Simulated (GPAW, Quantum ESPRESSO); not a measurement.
# Ti L₃ ELNES/XANES of TiS (P-6m2) from DFT, part 4 of 5

Aim: the Ti L₃ edge of TiS (P-6m2) by two routes, a Lanczos recursion (XSpectra) and a sum over empty bands (GPAW), to see which features are robust.

Quantum ESPRESSO 7.5 and GPAW 26.7.0; core-hole supercells, plane-wave PAW LDA.

So far. Step 8 (Spectrum with XCH, Ti atom 1 (Quantum ESPRESSO)): The total-energy difference is 455.52 eV. Two terms are added: -1.48 eV, since the hole is spin-paired here and a spin-polarised one costs that much less in the free atom (computed apart); −2.13 eV, a third of the tabulated L₂–L₃ splitting, since the scalar-relativistic hole is their mean. The photon energy is then 451.91 eV. The tabulated edge of the element is 453.8 eV. The functional leaves an error of a few eV in such absolute values.

## (11) Spectrum without a core hole, Ti atom 1 (GPAW)

Level of this step: X-ray absorption from dipole matrix elements to empty bands, plane-wave PAW LDA (GPAW).

Without a hole the spectrum is the empty density of states of the right symmetry on the absorber, weighted by matrix elements. It needs only the small cell and serves as the baseline. The data set with a hole of occupation 0 only carries the core orbital.

Contents of xas.py:

```python
import numpy as np
from ase import Atoms
from ase.parallel import parprint, paropen
from gpaw import GPAW, PW, FermiDirac, Mixer, MixerDif, setup_paths
from gpaw.test import gen
setup_paths.insert(0, '.')
gen('Ti', name='nch2p', xcname='LDA', corehole=(2, 1, 0), write_xml=True)
from gpaw.mpi import world
world.barrier()

atoms = Atoms('TiS',
    cell=[[3.26717078, 0, 0],
     [-1.63358539, 2.8294529, 0],
     [0, 0, 3.21706211]],
    scaled_positions=[[0.66666667, 0.33333333, 0],
     [0, 0, 0.5]],
    pbc=True)
atoms.calc = calc = GPAW(legacy_gpaw=True, mode=PW(500, force_complex_dtype=True), xc='LDA', setups={0: 'nch2p'},
    kpts={'size': (12, 12, 11), 'gamma': True}, occupations=FermiDirac(0.1),
    charge=0, mixer=Mixer(0.1, 5, 50), maxiter=150,
    convergence={'density': 0.0001, 'eigenstates': 1e-6}, txt='scf.txt')
energy = atoms.get_potential_energy() + calc.get_reference_energy()
ef = calc.get_fermi_level()
out = dict(energy=energy, fermi=ef, forces=atoms.get_forces().tolist())
parprint(f'all-electron energy {energy:.4f} eV, Fermi level {ef:.4f} eV')
ev = np.array([[calc.get_eigenvalues(k, s) for k in range(len(calc.get_ibz_k_points()))] for s in range(calc.get_number_of_spins())])
out['homo'], out['lumo'], out['counts'] = ev[ev < ef].max(), ev[ev > ef].min(), sorted(set((ev < ef).sum((0, 2)).tolist()))
out['filled'] = (ev[:, 0] < ef).sum(1).tolist()

from ase.units import Ha
from gpaw.xas import dipole_matrix_elements
nb = int(calc.get_number_of_electrons() / 2) + 26
top = nb
nscf = calc.fixed_density(kpts={'size': (11, 11, 10), 'gamma': True},
    convergence={'eigenstates': 1.0}, txt='nscf.txt')
nscf.diagonalize_full_hamiltonian(nbands=nb)
cell = atoms.cell.array
ops = [cell.T @ U.T @ np.linalg.inv(cell.T) for U in nscf.wfs.kd.symmetry.op_scc]
E = np.arange(-25, 34, 0.1)
fwhm = np.interp(E, [4, 25], [0.9, 3.5])
Y, X, zero, highest = 0, 0, 1e9, 1e9
for spin in range(nscf.get_number_of_spins()):
    wfs = nscf.wfs
    A = dipole_matrix_elements(wfs.setups[0])
    eps = np.zeros((wfs.kd.nibzkpts, nb))
    d = np.zeros((3, A.shape[1], wfs.kd.nibzkpts, nb), complex)
    for kpt in wfs.kpt_u:
        if kpt.s == spin and 0 in kpt.P_ani:
            eps[kpt.k] = kpt.eps_n * Ha
            d[:, :, kpt.k] = (kpt.weight * wfs.nspins / 2) ** 0.5 * np.inner(A, kpt.P_ani[0])
    world.sum(eps)
    world.sum(d)
    T = np.einsum('amkn,bmkn->abkn', d, d.conj()).real
    T = sum(np.einsum('ai,ijkn,bj->abkn', R, T, R) for R in ops) / len(ops)
    empty = eps > ef
    zero, highest = min(zero, eps[empty].min()), min(highest, eps[:, top - 1].min())
    lines = [(eps, T, empty)] if spin == 0 else lines + [(eps, T, empty)]
for eps, T, empty in lines:
    f = np.einsum('aakn->akn', T).reshape(3, -1)
    x = eps.ravel() - zero
    w = np.interp(x, E, fwhm) / 2.35482
    g = np.exp(-0.5 * ((E[:, None] - x) / w) ** 2) / (w * (2 * np.pi) ** 0.5)
    Y = Y + (f * empty.ravel()) @ g.T
    X = X + (f * ~empty.ravel()) @ g.T
out.update(E=E.round(2).tolist(), xas=Y.tolist(), xes=X.tolist(), zero=zero, valid=highest - zero, nk=len(eps), nb=nb)
for i in range(0, len(E), 10):
    parprint(f'{E[i]:7.2f}', *(f'{v:10.3e}' for v in Y[:, i]))
import json
with paropen('out.json', 'w') as f:
    json.dump(out, f)
```

Started as:

```sh
$ OMP_NUM_THREADS=1 mpirun -n 4 gpaw python xas.py
```

Numbers of over 12 decimals in the logs are rounded to 6 here.

The program printed:

```text
Input parameters:
  convergence: {density: 0.0001,
                eigenstates: 1e-06}
  kpts: {gamma: True,
         size: (12, 12, 11)}
  maxiter: 150
  mixer: {backend: pulay,
          beta: 0.1,
          method: separate,
          nmaxold: 5,
          weight: 50}
  mode: {ecut: 500.0,
         force_complex_dtype: True,
         name: pw}
  occupations: {fixmagmom: False,
                name: fermi-dirac,
[...]
*d    :     0.835976
--------------------------------

Diagonalizing with gridspacing h=0.050

state   all-electron     PAW
-------------------------------
3s:      -2.287902    -2.288205
3p:      -1.425558    -1.426242
3d:      -0.164024    -0.164519
*f:                    0.065395
-------------------------------
all-electron energy -34013.9929 eV, Fermi level 9.9870 eV
[...]
32.00  2.555e-04  2.555e-04  2.381e-04
  33.00  2.510e-04  2.510e-04  2.475e-04
[key lines of the parts left out:]
Converged after 11 iterations.
Dipole moment: (2.177506, -1.257184, -0.000000) |e|*Ang
Free energy:    -15.469292
Fermi level: 9.98702
```

The Ti L₃ spectrum, Ti atom 1, no core hole (energy from the lowest empty level; intensity scaled to a mean of 1 over the first 20 eV; polarised curves are means over the symmetry-equivalent atoms):

```
E (eV)  isotropic  ε ⊥ c  ε ∥ c
 -2.00       0.00   0.00   0.00
 -1.25       0.00   0.00   0.00
 -0.50       0.10   0.11   0.07
  0.25       1.18   1.25   1.05
  1.00       2.78   2.78   2.78
  1.75       5.28   5.14   5.58
  2.50       4.86   4.76   5.04
  3.25       2.48   2.41   2.62
  4.00       1.12   1.01   1.36
  4.75       0.36   0.42   0.24
  5.50       0.40   0.48   0.24
  6.25       0.52   0.58   0.39
  7.00       0.70   0.76   0.59
  7.75       0.73   0.78   0.65
  8.50       0.59   0.58   0.60
  9.25       0.63   0.58   0.71
 10.00       0.58   0.53   0.66
 10.75       0.44   0.42   0.48
 11.50       0.39   0.39   0.39
 12.25       0.39   0.40   0.36
 13.00       0.40   0.41   0.38
 13.75       0.38   0.38   0.39
 14.50       0.32   0.31   0.34
 15.25       0.27   0.26   0.29
 16.00       0.26   0.26   0.27
 16.75       0.28   0.28   0.27
 17.50       0.31   0.32   0.28
 18.25       0.35   0.37   0.30
 19.00       0.40   0.42   0.34
 19.75       0.42   0.44   0.38
 20.50       0.41   0.42   0.39
 21.25       0.38   0.38   0.38
 22.00       0.35   0.35   0.36
 22.75       0.33   0.33   0.34
 23.50       0.32   0.32   0.33
 24.25       0.32   0.31   0.33
 25.00       0.32   0.31   0.34
 25.75       0.34   0.33   0.36
 26.50       0.37   0.36   0.38
 27.25       0.39   0.39   0.41
 28.00       0.41   0.41   0.42
 28.75       0.41   0.41   0.42
 29.50       0.39   0.39   0.40
 30.25       0.37   0.37   0.36
 31.00       0.35   0.35   0.33
 31.75       0.33   0.34   0.31
```

Main maxima below 30 eV (height): 2.1 eV (5.92) and 7.5 eV (0.76). 

The same matrix elements for filled bands give the Ti L₃ emission of Ti atom 1 (ground-state approximation; energy from the lowest empty level, largest value 1):

```
E (eV)  emission
-24.00      0.00
-23.25      0.00
-22.50      0.00
-21.75      0.00
-21.00      0.00
-20.25      0.00
-19.50      0.00
-18.75      0.00
-18.00      0.00
-17.25      0.00
-16.50      0.00
-15.75      0.00
-15.00      0.00
-14.25      0.01
-13.50      0.01
-12.75      0.00
-12.00      0.00
-11.25      0.00
-10.50      0.00
 -9.75      0.00
 -9.00      0.00
 -8.25      0.00
 -7.50      0.02
 -6.75      0.07
 -6.00      0.10
 -5.25      0.10
 -4.50      0.18
 -3.75      0.27
 -3.00      0.16
 -2.25      0.05
 -1.50      0.32
 -0.75      0.99
  0.00      0.35
  0.75      0.01
  1.50      0.00
  2.25      0.00
  3.00      0.00
```

Emission maxima: -3.8 eV (0.27) and -0.6 eV (1.00).

## (12) Supercell without a hole, the energy reference (GPAW)

Total energies of two programs can't be mixed, so the cell and mesh of GPAW's hole run get a reference energy of their own.

Contents of scf.py:

```python
import numpy as np
from ase import Atoms
from ase.parallel import parprint, paropen
from gpaw import GPAW, PW, FermiDirac, Mixer, MixerDif, setup_paths
from gpaw.test import gen
setup_paths.insert(0, '.')
gen('Ti', name='nch2p', xcname='LDA', corehole=(2, 1, 0), write_xml=True)
from gpaw.mpi import world
world.barrier()

atoms = Atoms('Ti6S6',
    cell=[[4.90075617, 2.8294529, 0],
     [0, -5.65890579, 0],
     [0, 0, -6.43412422]],
    scaled_positions=[[0.33333333, 0, 0],
     [0.66666667, 0.66666667, 0],
     [0.33333333, 0, 0.5],
     [0, 0.33333333, 0],
     [0.66666667, 0.66666667, 0.5],
     [0, 0.33333333, 0.5],
     [0, 0, 0.75],
     [0.33333333, 0.66666667, 0.75],
     [0, 0, 0.25],
     [0.66666667, 0.33333333, 0.75],
     [0.33333333, 0.66666667, 0.25],
     [0.66666667, 0.33333333, 0.25]],
    pbc=True)
atoms.calc = calc = GPAW(legacy_gpaw=True, mode=PW(500, force_complex_dtype=True), xc='LDA', setups={0: 'nch2p'},
    kpts={'size': (5, 5, 4), 'gamma': True}, occupations=FermiDirac(0.1),
    charge=0, mixer=Mixer(0.1, 5, 50), maxiter=150,
    convergence={'density': 0.0001, 'eigenstates': 1e-6}, txt='scf.txt')
energy = atoms.get_potential_energy() + calc.get_reference_energy()
ef = calc.get_fermi_level()
out = dict(energy=energy, fermi=ef, forces=atoms.get_forces().tolist())
parprint(f'all-electron energy {energy:.4f} eV, Fermi level {ef:.4f} eV')
ev = np.array([[calc.get_eigenvalues(k, s) for k in range(len(calc.get_ibz_k_points()))] for s in range(calc.get_number_of_spins())])
out['homo'], out['lumo'], out['counts'] = ev[ev < ef].max(), ev[ev > ef].min(), sorted(set((ev < ef).sum((0, 2)).tolist()))
out['filled'] = (ev[:, 0] < ef).sum(1).tolist()
import json
with paropen('out.json', 'w') as f:
    json.dump(out, f)
```

Started as:

```sh
$ OMP_NUM_THREADS=1 mpirun -n 4 gpaw python scf.py
```

The program printed:

```text
Input parameters:
  convergence: {density: 0.0001,
                eigenstates: 1e-06}
  kpts: {gamma: True,
         size: (5, 5, 4)}
  maxiter: 150
  mixer: {backend: pulay,
          beta: 0.1,
          method: separate,
          nmaxold: 5,
          weight: 50}
  mode: {ecut: 500.0,
         force_complex_dtype: True,
         name: pw}
  occupations: {fixmagmom: False,
                name: fermi-dirac,
[...]
4s(2) :    -0.168799     0.990650
3p(6) :    -1.425558     0.436626
4p(0) :    -0.056429     0.981035
3d(2) :    -0.164024     0.588737
*d    :     0.835976
--------------------------------

Diagonalizing with gridspacing h=0.050

state   all-electron     PAW
-------------------------------
3s:      -2.287902    -2.288205
3p:      -1.425558    -1.426242
3d:      -0.164024    -0.164519
*f:                    0.065395
-------------------------------
all-electron energy -204083.9493 eV, Fermi level 9.9894 eV
[key lines of the parts left out:]
Converged after 30 iterations.
Dipole moment: (-0.000001, 0.000001, -0.000000) |e|*Ang
Free energy:    -92.810109
Fermi level: 9.98936
```

Reference energy: -204083.949 eV with the cores included.

(Part 4 of 5 ends here.)

[Banner, clock and machine lines of the logs are left out without a mark of their own.]

[Logs are printed without paths, hosts, clocks, repeated set-up lines and the standing remarks that a program may print on its own settings, such as how far it seeks lower states.]

[Hosts, paths, dates, database ids (printed as entryN), source tags and the programs' standing remarks are cut or masked in the printed files.]

[Lists of maxima count a maximum above −3 eV only where it reaches 4 % of the highest in the window and stands out from its surroundings by 2 % of it (1.5 % where it reaches 55 %); shoulders and weaker maxima are passed over, and of the rest the first, up to two pre-edge ones and the few strongest are named.]
